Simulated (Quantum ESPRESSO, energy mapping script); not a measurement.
# CrI2 monolayer: energy mapping under PBE+U (4.38 eV), QE, GBRV, part 2 of 2

How strongly do the moments of CrI2 monolayer couple under PBE+U (4.38 eV), QE, GBRV? The plan is to run several orders and fit a Heisenberg model.

PBE with U = 4.38 eV on Cr d, ortho-atomic projectors; plane waves, U on orthogonalised atomic orbitals unless named otherwise, collinear spin, no spin–orbit coupling.

So far. Step 3 (Order 2: compensated +−, cell A of 6 atoms): The run ends antiferromagnetic, 6.40 meV a magnetic atom above the parallel order of its cell, a difference that unlike orbital or electronic states can set, not exchange alone. Step 4 (Run 3 (parallel; cell B, 6 atoms)): The run ends ferromagnetic. For each magnetic atom its energy differs from the parallel run of the first cell by -0.03 meV, an error that one common reference would have brought in.

## Step 5: Compensated +− start in cell B (6 atoms)

Level of this step: PBE with U = 4.38 eV on Cr d, ortho-atomic projectors, GBRV potentials (Quantum ESPRESSO).

This order reverses 0 of the 2 neighbours at 3.95 Å and 4 of the 4 neighbours at 4.40 Å, counted for an average magnetic atom.

Contents of pw.in:

```
&control
  calculation = 'scf'
  prefix = 'pw'
  outdir = './tmp/'
  pseudo_dir = './pseudo/'
  verbosity = 'low'
/
&system
  ibrav = 0
  nat = 6
  ntyp = 3
  ecutwfc = 45
  ecutrho = 360
  nbnd = 40
  occupations = 'smearing'
  smearing = 'fd'
  degauss = 0.00367493
  nspin = 2
  starting_magnetization(1) = 0.2143
  starting_magnetization(2) = -0.2143
/
&electrons
  conv_thr = 1.5e-08
  electron_maxstep = 120
  mixing_beta = 0.3
  mixing_mode = 'plain'
/
ATOMIC_SPECIES
  Cr1 51.9961 Cr.upf
  Cr2 51.9961 Cr.upf
  I 126.9045 I.upf
CELL_PARAMETERS angstrom
  8.80509385 0.00000012 0.00000000
  -1.76926492 3.52820704 0.00000000
  0.00000000 0.00000000 18.26583000
ATOMIC_POSITIONS crystal
  Cr1 0.00000000 0.00000000 0.50000000
  Cr2 0.50000000 0.00000000 0.50000000
  I 0.12513800 0.62513800 0.41060300
  I 0.62513800 0.62513800 0.41060300
  I 0.37486200 0.37486200 0.58939700
  I 0.87486200 0.37486200 0.58939700
K_POINTS automatic
  4 8 1 0 0 0
HUBBARD {ortho-atomic}
U Cr1-3d 4.38
U Cr2-3d 4.38
```

Run with:

```
> OMP_NUM_THREADS=1 mpirun -n 4 pw.x -nk 4 -in pw.in > pw.out
```

What it wrote:

```text
[banner, memory and clock lines left out]
Program PWSCF v.7.5 starts
[...]
unit-cell volume          =    3829.3412 (a.u.)^3
     number of atoms/cell      =            6
[...]
number of electrons       =        56.00
     number of Kohn-Sham states=           40
     kinetic-energy cutoff     =      45.0000  Ry
     charge density cutoff     =     360.0000  Ry
[...]
The total energy is F=E-TS. E is the sum of the following terms:
     one-electron contribution =   -1429.64578211 Ry
     hartree contribution      =     717.66955417 Ry
     xc contribution           =    -239.00937193 Ry
     ewald contribution        =     337.27797880 Ry
     Hubbard energy            =       0.15148303 Ry
     total magnetization       =    -0.00 Bohr mag/cell
     absolute magnetization    =     8.90 Bohr mag/cell
     convergence has been achieved in  13 iterations
[key lines of the parts left out:]
!    total energy              =    -613.55613804 Ry
the Fermi energy is    -1.4630 ev
```

Elapsed: 3.6 min, on 4 MPI ranks of Arm Neoverse V2, shared host; peak memory 3.2 GiB.

The run ends antiferromagnetic, 2.71 meV a magnetic atom below the parallel order of its cell, a difference that unlike orbital or electronic states can set, not exchange alone.

## Step 6: Order 5: parallel, cell C of 9 atoms

A new cell needs its own zero of energy.

Contents of pw.in:

```
&control
  calculation = 'scf'
  prefix = 'pw'
  outdir = './tmp/'
  pseudo_dir = './pseudo/'
  verbosity = 'low'
/
&system
  ibrav = 0
  nat = 9
  ntyp = 2
  ecutwfc = 45
  ecutrho = 360
  nbnd = 63
  occupations = 'smearing'
  smearing = 'fd'
  degauss = 0.00367493
  nspin = 2
  starting_magnetization(1) = 0.2143
/
&electrons
  conv_thr = 2.2e-08
  electron_maxstep = 120
  mixing_beta = 0.3
  mixing_mode = 'plain'
/
ATOMIC_SPECIES
  Cr 51.9961 Cr.upf
  I 126.9045 I.upf
CELL_PARAMETERS angstrom
  4.40254692 0.00000006 0.00000000
  -5.30779477 10.58462112 0.00000000
  0.00000000 0.00000000 18.26583000
ATOMIC_POSITIONS crystal
  Cr 0.00000000 0.00000000 0.50000000
  Cr 0.00000000 0.33333333 0.50000000
  Cr 0.00000000 0.66666667 0.50000000
  I 0.25027600 0.20837933 0.41060300
  I 0.25027600 0.54171267 0.41060300
  I 0.25027600 0.87504600 0.41060300
  I 0.74972400 0.12495400 0.58939700
  I 0.74972400 0.45828733 0.58939700
  I 0.74972400 0.79162067 0.58939700
K_POINTS automatic
  6 3 1 0 0 0
HUBBARD {ortho-atomic}
U Cr-3d 4.38
```

What it wrote:

```text
[banner, memory and clock lines left out]
Program PWSCF v.7.5 starts
[...]
unit-cell volume          =    5744.0118 (a.u.)^3
     number of atoms/cell      =            9
[...]
number of electrons       =        84.00
     number of Kohn-Sham states=           63
     kinetic-energy cutoff     =      45.0000  Ry
     charge density cutoff     =     360.0000  Ry
[...]
The total energy is F=E-TS. E is the sum of the following terms:
     one-electron contribution =   -2144.47441504 Ry
     hartree contribution      =    1076.51689651 Ry
     xc contribution           =    -358.51905927 Ry
     ewald contribution        =     505.91696902 Ry
     Hubbard energy            =       0.22599900 Ry
     total magnetization       =    12.00 Bohr mag/cell
     absolute magnetization    =    13.34 Bohr mag/cell
     convergence has been achieved in  13 iterations
[key lines of the parts left out:]
!    total energy              =    -920.33360978 Ry
the Fermi energy is    -1.3192 ev
```

Run time: 5.4 min. Hardware: 4 MPI ranks; peak memory 4.6 GiB.

The run ends ferromagnetic. For each magnetic atom its energy differs from the parallel run of the first cell by -0.02 meV, an error that one common reference would have brought in.

## Step 7: Run 6 (uncompensated ++−; cell C, 9 atoms)

This order reverses 1.33 of the 2 neighbours at 3.95 Å and 1.33 of the 4 neighbours at 4.40 Å, counted for an average magnetic atom.

pw.in: that of step 6 with these lines changed.

```diff
@@ -10,6 +10,6 @@
   nat = 9
-  ntyp = 2
+  ntyp = 3
   ecutwfc = 45
   ecutrho = 360
-  nbnd = 63
+  nbnd = 60
   occupations = 'smearing'
@@ -19,2 +19,3 @@
   starting_magnetization(1) = 0.2143
+  starting_magnetization(2) = -0.2143
 /
@@ -27,3 +28,4 @@
 ATOMIC_SPECIES
-  Cr 51.9961 Cr.upf
+  Cr1 51.9961 Cr.upf
+  Cr2 51.9961 Cr.upf
   I 126.9045 I.upf
@@ -34,5 +36,5 @@
 ATOMIC_POSITIONS crystal
-  Cr 0.00000000 0.00000000 0.50000000
-  Cr 0.00000000 0.33333333 0.50000000
-  Cr 0.00000000 0.66666667 0.50000000
+  Cr1 0.00000000 0.00000000 0.50000000
+  Cr1 0.00000000 0.33333333 0.50000000
+  Cr2 0.00000000 0.66666667 0.50000000
   I 0.25027600 0.20837933 0.41060300
@@ -46,2 +48,3 @@
 HUBBARD {ortho-atomic}
-U Cr-3d 4.38
+U Cr1-3d 4.38
+U Cr2-3d 4.38
```

What it wrote:

```text
[banner, memory and clock lines left out]
Program PWSCF v.7.5 starts
[...]
unit-cell volume          =    5744.0118 (a.u.)^3
     number of atoms/cell      =            9
[...]
number of electrons       =        84.00
     number of Kohn-Sham states=           60
     kinetic-energy cutoff     =      45.0000  Ry
     charge density cutoff     =     360.0000  Ry
[...]
The total energy is F=E-TS. E is the sum of the following terms:
     one-electron contribution =   -2144.46364306 Ry
     hartree contribution      =    1076.50253891 Ry
     xc contribution           =    -358.51588658 Ry
     ewald contribution        =     505.91696902 Ry
     Hubbard energy            =       0.22697123 Ry
     total magnetization       =     4.00 Bohr mag/cell
     absolute magnetization    =    13.23 Bohr mag/cell
     convergence has been achieved in  14 iterations
[key lines of the parts left out:]
!    total energy              =    -920.33305047 Ry
the Fermi energy is    -1.3543 ev
```

The job ended after 5.7 min (4 MPI ranks; peak memory 4.7 GiB).

The run ends ferrimagnetic, 2.54 meV a magnetic atom above the parallel order of its cell, a difference that unlike orbital or electronic states can set, not exchange alone.

## Step 8: From energies to couplings

Each energy difference is a sum of couplings weighted by the pairs that the order reverses. A few near shells are fitted to the differences by least squares. Energies are those extrapolated to zero occupation width, not the free energies F.

The orders that converged (zero: parallel moments in the same cell):

| order | atoms | energy (meV a magnetic atom) | moments (μB) | moments kept as typed | opposed neighbours at 3.95, 4.40 Å |
| --- | --- | --- | --- | --- | --- |
| parallel in cell A | 6 | 0.00 | 3.78 | yes | 0, 0 |
| compensated +− in cell A | 6 | 6.40 | 3.76 | yes | 2, 2 |
| parallel in cell B | 6 | 0.00 | 3.78 | yes | 0, 0 |
| compensated +− in cell B | 6 | -2.71 | 3.78 | yes | 0, 4 |
| parallel in cell C | 9 | 0.00 | 3.78 | yes | 0, 0 |
| uncompensated ++− in cell C | 9 | 2.54 | 3.77 to 3.77 | yes | 1.33, 1.33 |

Fitted to E = −Σ J e·e over ordered pairs of unit vectors (J > 0 favours parallel moments):

| pair | distance (Å) | neighbours | J (meV) |
| --- | --- | --- | --- |
| Cr–Cr | 3.95 | 2 | 1.74 |
| Cr–Cr | 4.40 | 4 | -0.338 |

## Step 9: What came out

```json
{"couplings": "not to be trusted"}
```

In words: The warning signs here (open shells started apart) can come from unlike orbital states, and these open shells were not started from one set of occupation matrices, so the fitted couplings are not taken as the crystal's.

[Logs and program files are shortened in this print: banners, set-up blocks, solver, clock and traceback lines can be left out without a mark of their own.]

[Logs are printed without paths, hosts, clocks, repeated set-up lines and the standing remarks that a program may print on its own settings, such as how far it seeks lower states.]

[Hosts, paths, dates, database ids (printed as entryN), source tags and the programs' standing remarks are cut or masked in the printed files.]

[Where a cell is said to come from a database of computed structures, the database is the Materials Project.]
